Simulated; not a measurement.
# The hydrogen interstitial H_i (antibonding, by C) in SiC (F-43m) at charge −1

Wanted: the geometry of H_i (antibonding, by C) at charge −1 in SiC (F-43m), and the states that it brings. We take a cell of 54 host atoms with 1 H put in.

Method: plane-wave PAW DFT, r2SCAN; relaxation and single points of a defect supercell at fixed charge in a uniform background.

### Step 1. The starting structure

The cell holds 55 atoms: 27 Si, 27 C and 1 H. Its edges and angles: a = 9.242 Å, b = 9.242 Å, c = 9.242 Å, α = 60.0°, β = 60.0°, γ = 60.0°. It derives from SiC (space group F-43m). Nearest the centre at fractional (0.465, 0.465, 0.271): H55 at 0.00 Å, C28 at 1.10 Å, Si33 at 1.84 Å, Si45 at 1.84 Å, Si27 at 1.84 Å, C44 at 2.27 Å, C32 at 2.27 Å, C26 at 2.27 Å. The cell carries charge −1.

As a file:

```xyz
55
Lattice="0.0000 6.5348 6.5348 6.5348 0.0000 6.5348 6.5348 6.5348 0.0000" Properties=species:S:1:pos:R:3 pbc="T T T"
Si    0.0000    0.0000    0.0000
C     1.0891    1.0891    1.0891
Si    2.1783    2.1783    0.0000
C     3.2674    3.2674    1.0891
Si    4.3566    4.3566    0.0000
C     5.4457    5.4457    1.0891
Si    2.1783    0.0000    2.1783
C     3.2674    1.0891    3.2674
Si    4.3566    2.1783    2.1783
C     5.4457    3.2674    3.2674
Si    6.5348    4.3566    2.1783
C     7.6240    5.4457    3.2674
Si    4.3566    0.0000    4.3566
C     5.4457    1.0891    5.4457
Si    6.5348    2.1783    4.3566
C     7.6240    3.2674    5.4457
Si    8.7131    4.3566    4.3566
C     9.8023    5.4457    5.4457
Si    0.0000    2.1783    2.1783
C     1.0891    3.2674    3.2674
Si    2.1783    4.3566    2.1783
C     3.2674    5.4457    3.2674
Si    4.3566    6.5348    2.1783
C     5.4457    7.6240    3.2674
Si    2.1783    2.1783    4.3566
C     3.2674    3.2674    5.4457
Si    4.3566    4.3566    4.3566
C     5.4457    5.4457    5.4457
Si    6.5348    6.5348    4.3566
C     7.6240    7.6240    5.4457
Si    4.3566    2.1783    6.5348
C     5.4457    3.2674    7.6240
Si    6.5348    4.3566    6.5348
C     7.6240    5.4457    7.6240
Si    8.7131    6.5348    6.5348
C     9.8023    7.6240    7.6240
Si    0.0000    4.3566    4.3566
C     1.0891    5.4457    5.4457
Si    2.1783    6.5348    4.3566
C     3.2674    7.6240    5.4457
Si    4.3566    8.7131    4.3566
C     5.4457    9.8023    5.4457
Si    2.1783    4.3566    6.5348
C     3.2674    5.4457    7.6240
Si    4.3566    6.5348    6.5348
C     5.4457    7.6240    7.6240
Si    6.5348    8.7131    6.5348
C     7.6240    9.8023    7.6240
Si    4.3566    4.3566    8.7131
C     5.4457    5.4457    9.8023
Si    6.5348    6.5348    8.7131
C     7.6240    7.6240    9.8023
Si    8.7131    8.7131    8.7131
C     9.8023    9.8023    9.8023
H     4.8107    4.8107    6.0807
```

The host's dielectric constants go in as inputs: 7.01 for the electrons alone, 10.34 with the ions, computed on the host (DFPT, PBEsol, on the LDA cell), and a cell off the functional's own equilibrium shifts the ionic part.

The cell's shortest repeat is 9.2 Å.

### Step 2. Geometry, r2SCAN

Random displacements of about 0.05 Å break the site symmetry at the start, so that the relaxation can reach a distorted minimum if there is one. Forces are taken on a 2×2×2 shifted mesh. The cell holds 1 electron more than the neutral one, with a uniform background that keeps it neutral on the whole.

Contents of qm1.relax/input.yaml:

```yaml
crystal:
  lattice:
    - [0.0, 2.17828075, 2.17828075]
    - [2.17828075, 0.0, 2.17828075]
    - [2.17828075, 2.17828075, 0.0]
  atoms:
    - { symbol: Si, position: [0.0, 0.0, 0.0] }
    - { symbol: C, position: [0.25, 0.25, 0.25] }
  supercell: [3, 3, 3]
  defects:
    - { interstitial: { symbol: H, position: [0.465256, 0.465256, 0.2709] } }
total_charge: -1
basis:
  ecutwfc: 500
  xc_grid: 2
hamiltonian:
  xc: r2scan
kpoints:
  mp_grid: { grid: [2, 2, 2], shift: [0.5, 0.5, 0.5] }
scf:
  occupations: { method: fixed }
  max_iter: 100
output:
  forces: true
  charged_corrections: { epsilon: 7.01, static_epsilon: 10.34 }
relax:
  f_tol: 0.02
  max_steps: 80
  random_displacement: { amplitude: 0.05, seed: 9820 }
checkpoint:
  write: "../qm1.relax.run"
  compress: false
  write_wavefunctions: true
  write_every: 100000
```

The run is started by

```sh
$ dft run input.yaml --threads 4 --pin off --max-ram 7536MiB --backend cpu --events-out ev --progress --plain --runs-dir out
```

Numbers of over 12 decimals in the logs are rounded to 6 here.

The program printed:

```text
[... repeated set-up lines and file paths are left out, and long positions are rounded to six places ...]
Engine: dft, x86_64-unknown-linux-gnu
Pseudopotentials: kind: paw
Pseudopotential: Si, paw, valence charge 4, recommended cutoff 500 eV (meta_gga), Si.paw
Pseudopotential: C, paw, valence charge 4, recommended cutoff 500 eV (meta_gga), C.paw
Pseudopotential: H, paw, valence charge 1, recommended cutoff 500 eV (meta_gga), H.paw
Functional definition: r2SCAN
  parameter k0 = 0.174
  parameter k1 = 0.065
  parameter a1 = 4.9479
  exchange = r2scan_x(k0 = k0, k1 = k1, a1 = a1)
  correlation = r2scan_c
Crystal: 55 atoms, lattice volume = 558.130 Å³
Basis set: ecut = 500 eV, 14163 PW (Γ), exchange–correlation on 144×144×144 points (8 copies of the dense FFT grid, shifted against one another)
Bands: 164, of which v1, the nominal top of the filled ones, is band 109 counted from 1 (108 counted from 0)
Symmetry: 1 space group operations
k-points: 4 of 8 (time reversal used)
Non-local potential: Si, projectors of the file, l = 0: 2, l = 1: 2, l = 2: 2
Non-local potential: C, projectors of the file, l = 0: 2, l = 1: 2, l = 2: 1
Non-local potential: H, projectors of the file, l = 0: 2, l = 1: 1
PAW form: soft (Blöchl's): semilocal exchange-correlation on the pseudo side does not see the compensation charge
PAW frozen core: Si, regenerated for the run's functional (the file was generated under x = pbe(κ = 0.804, μ = 0.219515), c = pbe(β = 0.066725))
PAW frozen core: C, regenerated for the run's functional (the file was generated under x = pbe(κ = 0.804, μ = 0.219515), c = pbe(β = 0.066725))
PAW one-centre angular grid: Si, 302 points (default); XC on 160 Gauss nodes
PAW one-centre angular grid: C, 302 points (default); XC on 239 of its mesh's 2573 points in the sphere
PAW one-centre angular grid: H, 302 points (default); XC on 160 Gauss nodes
Initial density: superposition of atomic densities (neutral atoms scaled as one to the charged cell's electrons: chi_scale 0, normalization atom), corrected by the library's trained network
Initial wavefunctions: pseudopotential atomic-orbital guess
Functional: x = r2scan, c = r2scan; τ floored in thin density (d = 2e-4 eV/Å³)
SCF iter   1: F=—  HF=-24063.759823 eV  |F-HF|=—  |Δ(HF+E_count)|=         —  Δρ=7.31e-3  dr2=2.76e-1  dr2_τ=5.08e0  ethr=1.77e-3  ⟨swp⟩=5.0  Hψ=2337  notcnv=0  defer=212
preconditioner: auto → Resta (q_TF=auto, 2.333 Å⁻¹)  ε∞=4.3  [insulator: Δε(μ)=0.050 eV  Ē_g=12.850 eV  n_scr=112 (ndim 8)  ℏωp=23.2 eV  f_vac=0.000  ε∞_Penn≈4.3]
SCF iter   2: F=—  HF=-24064.885619 eV  |F-HF|=—  |Δ(HF+E_count)|=    1.13e0  Δρ=4.49e-3  dr2=8.14e-2  dr2_τ=3.37e-3  ethr=1.27e-4  ⟨swp⟩=2.8  Hψ=1136  notcnv=0  defer=212
SCF iter   3: F=—  HF=-24064.874255 eV  |F-HF|=—  |Δ(HF+E_count)|=   1.14e-2  Δρ=1.14e-3  dr2=5.80e-3  dr2_τ=9.91e-4  ethr=3.73e-5  ⟨swp⟩=2.0  Hψ=907  notcnv=0  defer=212
SCF iter   4: F=—  HF=-24064.872655 eV  |F-HF|=—  |Δ(HF+E_count)|=   1.60e-3  Δρ=2.45e-4  dr2=2.73e-4  dr2_τ=2.01e-5  ethr=2.66e-6  ⟨swp⟩=2.8  Hψ=880  notcnv=0  defer=212
SCF iter   5: F=—  HF=-24064.872729 eV  |F-HF|=—  |Δ(HF+E_count)|=   7.39e-5  Δρ=8.85e-5  dr2=4.50e-5  dr2_τ=1.77e-6  ethr=1.25e-7  ⟨swp⟩=2.2  Hψ=948  notcnv=0  defer=212
SCF iter   6: F=-24064.872737 eV  HF=-24064.872738 eV  |F-HF|=1.23e-6  |Δ(HF+E_count)|=   8.87e-6  Δρ=1.66e-5  dr2=2.39e-6  dr2_τ=2.36e-7  ethr=4.59e-9  ⟨swp⟩=4.0  Hψ=1955  notcnv=0
SCF 1 converged in 6 iterations: F = -24064.872737 eV  dr2 = 2.39e-6
  greatest PAW one-centre occupation: 0.676 electrons in one spin orbital (limit 2), on the C atom at site 27 (counted from 0), in its partial waves of l = 0
relax step   1: F+E_penalty+E_count = -24064.87273678 eV  Δ(F+E_penalty+E_count) = +0.000e0 eV  max|allowed force component| = 3.494e0 eV/Å  Δτ_max = 0.0000 Å  (6 SCF iters, dr2 threshold 1.00e-5 eV, accepted)
[... the SCF cycles and remarks between the steps are left out from here to the last step ...]
relax step   2: F+E_penalty+E_count = -24066.57683101 eV  Δ(F+E_penalty+E_count) = -1.704e0 eV  max|allowed force component| = 1.624e0 eV/Å  Δτ_max = 0.0877 Å  (5 SCF iters, dr2 threshold 1.00e-4 eV, accepted)
relax step   3: F+E_penalty+E_count = -24066.90171953 eV  Δ(F+E_penalty+E_count) = -3.249e-1 eV  max|allowed force component| = 2.288e0 eV/Å  Δτ_max = 0.1333 Å  (5 SCF iters, dr2 threshold 1.00e-4 eV, accepted)
relax step   4: F+E_penalty+E_count = -24067.12158634 eV  Δ(F+E_penalty+E_count) = -2.199e-1 eV  max|allowed force component| = 2.508e-1 eV/Å  Δτ_max = 0.1086 Å  (5 SCF iters, dr2 threshold 1.00e-4 eV, accepted)
relax step   5: F+E_penalty+E_count = -24067.13061786 eV  Δ(F+E_penalty+E_count) = -9.032e-3 eV  max|allowed force component| = 2.870e-1 eV/Å  Δτ_max = 0.0506 Å  (4 SCF iters, dr2 threshold 3.93e-6 eV, accepted)
relax step   6: F+E_penalty+E_count = -24067.14531757 eV  Δ(F+E_penalty+E_count) = -1.470e-2 eV  max|allowed force component| = 3.359e-1 eV/Å  Δτ_max = 0.1974 Å  (5 SCF iters, dr2 threshold 5.15e-6 eV, accepted)
relax step   7: F+E_penalty+E_count = -24067.16192931 eV  Δ(F+E_penalty+E_count) = -1.661e-2 eV  max|allowed force component| = 2.528e-1 eV/Å  Δτ_max = 0.0160 Å  (3 SCF iters, dr2 threshold 1.00e-4 eV, accepted)
relax step   8: F+E_penalty+E_count = -24067.20135762 eV  Δ(F+E_penalty+E_count) = -3.943e-2 eV  max|allowed force component| = 3.036e-1 eV/Å  Δτ_max = 0.1960 Å  (4 SCF iters, dr2 threshold 3.62e-5 eV, accepted)
relax step   9: F+E_penalty+E_count = -24067.23018452 eV  Δ(F+E_penalty+E_count) = -2.883e-2 eV  max|allowed force component| = 3.363e-1 eV/Å  Δτ_max = 0.1953 Å  (4 SCF iters, dr2 threshold 5.22e-5 eV, accepted)
relax step  10: F+E_penalty+E_count = -24067.25799470 eV  Δ(F+E_penalty+E_count) = -2.781e-2 eV  max|allowed force component| = 1.206e-1 eV/Å  Δτ_max = 0.1139 Å  (4 SCF iters, dr2 threshold 1.00e-4 eV, accepted)
relax step  11: F+E_penalty+E_count = -24067.26821142 eV  Δ(F+E_penalty+E_count) = -1.022e-2 eV  max|allowed force component| = 1.138e-1 eV/Å  Δτ_max = 0.1039 Å  (5 SCF iters, dr2 threshold 1.87e-6 eV, accepted)
relax step  12: F+E_penalty+E_count = -24067.28064614 eV  Δ(F+E_penalty+E_count) = -1.243e-2 eV  max|allowed force component| = 3.059e-1 eV/Å  Δτ_max = 0.1527 Å  (6 SCF iters, dr2 threshold 1.67e-6 eV, accepted)
relax step  13: F+E_penalty+E_count = -24067.37561222 eV  Δ(F+E_penalty+E_count) = -9.497e-2 eV  max|allowed force component| = 1.122e0 eV/Å  Δτ_max = 0.1951 Å  (5 SCF iters, dr2 threshold 8.33e-5 eV, accepted)
relax step  14: F+E_penalty+E_count = -24067.74343860 eV  Δ(F+E_penalty+E_count) = -3.678e-1 eV  max|allowed force component| = 2.052e0 eV/Å  Δτ_max = 0.1912 Å  (5 SCF iters, dr2 threshold 1.00e-4 eV, accepted)
relax step  15: F+E_penalty+E_count = -24068.23553665 eV  Δ(F+E_penalty+E_count) = -4.921e-1 eV  max|allowed force component| = 1.880e0 eV/Å  Δτ_max = 0.1982 Å  (5 SCF iters, dr2 threshold 1.00e-4 eV, accepted)
relax step  16: F+E_penalty+E_count = -24068.77495491 eV  Δ(F+E_penalty+E_count) = -5.394e-1 eV  max|allowed force component| = 1.277e0 eV/Å  Δτ_max = 0.1952 Å  (5 SCF iters, dr2 threshold 1.00e-4 eV, accepted)
relax step  17: F+E_penalty+E_count = -24069.06904395 eV  Δ(F+E_penalty+E_count) = -2.941e-1 eV  max|allowed force component| = 1.609e-1 eV/Å  Δτ_max = 0.2000 Å  (5 SCF iters, dr2 threshold 1.00e-4 eV, accepted)
relax step  18: F+E_penalty+E_count = -24069.07550744 eV  Δ(F+E_penalty+E_count) = -6.463e-3 eV  max|allowed force component| = 1.239e-2 eV/Å  Δτ_max = 0.0290 Å  (5 SCF iters, dr2 threshold 1.62e-6 eV, accepted)
iter 1 solved again at ethr=3.57e-11 eV; its pass at ethr=3.10e-3 eV (dr2=7.78e-8 eV) is discarded
SCF iter   1: F=—  HF=-24069.075507 eV  |F-HF|=—  |Δ(HF+E_count)|=         —  Δρ=4.61e-6  dr2=7.78e-8  dr2_τ=7.80e-9  ethr=3.57e-11  ⟨swp⟩=1.0  Hψ=1544  notcnv=0  defer=193
SCF iter   2: F=-24069.075507 eV  HF=-24069.075507 eV  |F-HF|=3.25e-8  |Δ(HF+E_count)|=   4.89e-8  Δρ=2.84e-6  dr2=2.91e-8  dr2_τ=8.32e-10  ethr=3.57e-11  ⟨swp⟩=3.0  Hψ=1524  notcnv=0
SCF 19 converged in 2 iterations: F = -24069.075507 eV  dr2 = 2.91e-8
relax step  19: F+E_penalty+E_count = -24069.07550745 eV  Δ(F+E_penalty+E_count) = -1.175e-8 eV  max|allowed force component| = 1.239e-2 eV/Å  Δτ_max = 0.0000 Å  (2 SCF iters, accepted)
NSCF: frozen V_eff on 4 k-points
the band table was solved once a step of the walk had ended and its energy, with any forces and stress, was formed, with the checks that follow a solve (3621 applications of the Hamiltonian). They found nothing against the state; [...]
iter 1 solved again at ethr=1.33e-11 eV; its pass at ethr=3.10e-3 eV (dr2=2.91e-8 eV) is discarded
SCF iter   1: F=—  HF=-24069.075507 eV  |F-HF|=—  |Δ(HF+E_count)|=         —  Δρ=2.84e-6  dr2=2.91e-8  dr2_τ=8.33e-10  ethr=1.33e-11  ⟨swp⟩=1.0  Hψ=1828  notcnv=0
SCF iter   2: F=-24069.075507 eV  HF=-24069.075507 eV  |F-HF|=1.35e-8  |Δ(HF+E_count)|=   2.23e-8  Δρ=1.81e-6  dr2=1.21e-8  dr2_τ=2.98e-10  ethr=1.33e-11  ⟨swp⟩=3.0  Hψ=1436  notcnv=0
SCF 20 converged in 2 iterations: F = -24069.075507 eV  dr2 = 1.21e-8
NSCF: frozen V_eff on 4 k-points
the band table was solved once a step of the walk had ended and its energy, with any forces and stress, was formed, with the checks that follow a solve (2353 applications of the Hamiltonian). They found nothing against the state; [...]
SCF converged after 2 iterations
Free energy (F): -24069.075507 eV
Harris-Foulkes:  -24069.075507 eV  (|F-HF|=1.35e-8)
Internal energy: -24069.075507 eV  (E = F + TS)
E sigma→0 (E₀):  -24069.075507 eV
Fermi energy:    9.718205 eV
--- Per-component energies (eV) ---
  E_band       = 705.343646
  E_kinetic    = 3711.837732
  E_local      = -2794.018708  (includes V_loc(G=0)·N_el)
  E_nonlocal   = 1365.183863
  E_hartree    = 877.014417
  E_xc         = -2759.149402
  E_vxc        = -3235.559074  (∫ρ·V_xc dr)
  E_paw        = -16749.235278  (= ΣΔE_a)
  E_vpaw       = -248.396328  (= ΣTr[D̂ρ^β])
  E_aug_tail   = -0.000288  (compensation charges beyond the density's cutoff)
  E_vtau       = 152.267599  (kinetic-family band-sum trace: ∫τ·v_τ [+ j·A + Jᵃ·Aᵃ] dr)
  E_ewald      = -7717.975264
  E_core_change = -2.732581  (= ΣΔE_core)
  E_smearing   = -0.000000  (= −TS)
  E_closure    = 0.000000  (closes the sum)
  E_deformation_potential = -18.146029  (in the stress; not in F)
  Σ components = -24069.075507   (vs F -24069.075507, Δ=0.00e0)
--- Forces (eV/Å), atoms counted from 1 ---
  atom   1  Si     0.00005588    -0.00107484    -0.00098166
  atom   2  C     -0.00185210    -0.00176031     0.00306930
  [... 23 atoms left out ...]
  atom  26  C      0.00401175     0.00258297     0.00748444
  atom  27  Si     0.00008955     0.00077438    -0.00881313
  atom  28  C      0.01054443     0.01182730     0.00481440
  [... 2 atoms left out ...]
  atom  31  Si     0.00011854    -0.00472858    -0.00209266
  atom  32  C      0.01039431     0.00337751     0.00990114
  atom  33  Si    -0.00011098     0.00207944     0.00404813
  [... 10 atoms left out ...]
  atom  44  C      0.00117864     0.01016627     0.00979930
  atom  45  Si     0.00517853    -0.00367686     0.00411299
  [... 3 atoms left out ...]
  atom  49  Si     0.00431064     0.00293050     0.00009640
  [... 5 atoms left out ...]
  atom  55  H     -0.00208570    -0.00545684     0.00025360
  max |Σ_I F_I| component: 3.08e-2 eV/Å
--- Charged-cell corrections in eV (Makov–Payne, q = -1.000 e, ε = 10.340) ---
  F (periodic)     = -24069.075507  (uncorrected; the corrections below are reported, never added to it)
  E_corr1          = +0.244266  (monopole, q²α_M/2εL)
  F Makov-Payne    = -24068.831242  (F + E_corr1; no measured alignment; for a localised charge, not one spread in a band: unchecked)
  no potential alignment in this run, which stands beside a crystal: run the host's input off dft write-host-input, and read the two finished runs by dft place-levels (neither reads a slab, a wire or a sheet, whose cell leaves a vacuum)
--- Band table (eV) ---
  k-point 0: bands = ["-6.7167", "-5.6232", "-4.9749", "-4.8977", [... 156 left out ...] "18.3245", "18.3246", "18.3503", "18.3682"]
  k-point 1: bands = ["-6.3464", "-5.9790", "-5.6061", "-5.2739", [... 156 left out ...] "18.0074", "18.0306", "18.2191", "18.2897"]
  [... further k-points left out ...]
--- Relaxed structure (19 steps of the walk, 19 accepted, 0 SCFs on fresh bases) ---
  F+E_penalty+E_count = -24069.07550745 eV   max|allowed force component| = 1.239e-2 eV/Å
  atoms:
    - { symbol: Si, position: [-0.001403, -0.003260, 0.001104] }
    - { symbol: C, position: [0.082198, 0.080332, 0.084019] }
    [... 23 atoms left out ...]
    - { symbol: C, position: [0.415525, 0.413665, 0.083955] }
    - { symbol: Si, position: [0.331596, 0.329746, 0.334762] }
    - { symbol: C, position: [0.411668, 0.409790, 0.421013] }
    [... 2 atoms left out ...]
    - { symbol: Si, position: [0.331598, 0.664508, -1.1870155210425004e-6] }
    - { symbol: C, position: [0.411684, 0.750710, 0.080096] }
    - { symbol: Si, position: [0.341150, 0.660566, 0.330885] }
    [... 10 atoms left out ...]
    - { symbol: C, position: [0.752580, 0.409804, 0.080109] }
    - { symbol: Si, position: [0.662464, 0.339242, 0.330896] }
    [... 3 atoms left out ...]
    - { symbol: Si, position: [0.662462, 0.660575, 0.009538] }
    [... 5 atoms left out ...]
    - { symbol: H, position: [0.582118, 0.580177, 0.250620] }
```

Wall time 4 min (4 threads of Intel Xeon Platinum 8375C at 2.90GHz (Ice Lake), shared host); peak memory 2.8 GiB; 15 min of CPU time.

Step by step:

| step | energy less that of the first step (eV) | largest force component (eV/Å) |
| --- | --- | --- |
| 1 | 0.0000 | 3.4938 |
| 2 | -1.7041 | 1.6239 |
| 3 | -2.0290 | 2.2882 |
| 4 | -2.2488 | 0.2508 |
| 5 | -2.2579 | 0.2870 |
| 6 | -2.2726 | 0.3359 |
| 7 | -2.2892 | 0.2528 |
| 8 | -2.3286 | 0.3036 |
| 9 | -2.3574 | 0.3363 |
| 10 | -2.3853 | 0.1206 |
| 11 | -2.3955 | 0.1138 |
| 12 | -2.4079 | 0.3059 |
| 13 | -2.5029 | 1.1222 |
| 14 | -2.8707 | 2.0520 |
| 15 | -3.3628 | 1.8798 |
| 16 | -3.9022 | 1.2771 |
| 17 | -4.1963 | 0.1609 |
| 18 | -4.2028 | 0.0124 |
| 19 | -4.2028 | 0.0124 |

The atoms that moved most (Å, from the sites as typed, ahead of the random displacement, the mean shift of all atoms taken out):

| atom | dx | dy | dz | length |
| --- | --- | --- | --- | --- |
| H55 | 0.623 | 0.624 | 1.515 | 1.753 |
| Si51 | -0.051 | -0.051 | -0.068 | 0.100 |
| C28 | -0.012 | -0.011 | -0.078 | 0.079 |
| Si49 | 0.028 | 0.028 | -0.067 | 0.078 |
| C44 | -0.061 | -0.011 | -0.028 | 0.068 |
| C32 | -0.011 | -0.061 | -0.028 | 0.068 |
| Si33 | -0.051 | 0.028 | 0.011 | 0.059 |
| Si45 | 0.028 | -0.051 | 0.011 | 0.059 |

The largest force component ends at 0.0124 eV/Å, within the tolerance of 0.02 eV/Å. The energy fell by 4.20 eV, counted from the randomly displaced start.

Neighbours of H55 at the end:

| atom | distance (Å) |
| --- | --- |
| Si51 | 1.817 |
| Si45 | 1.818 |
| Si33 | 1.818 |
| Si49 | 1.819 |
| C28 | 2.227 |
| C46 | 2.228 |
| C44 | 2.228 |
| C34 | 2.228 |
| C32 | 2.228 |
| C50 | 2.228 |

(Part 1 of 2 ends here.)

[Logs are printed without paths, hosts, clocks, repeated set-up lines and the standing remarks that a program may print on its own settings, such as how far it seeks lower states.]

[Hosts, paths, dates, database ids (printed as entryN), source tags and the programs' standing remarks are cut or masked in the printed files.]

[A defect's name tells the site on which it was built; relaxed atoms can leave that site.]

[For some hosts the program warned that the k-mesh of the response run may be too coarse for force constants and the static dielectric constant; such warnings are not shown here.]
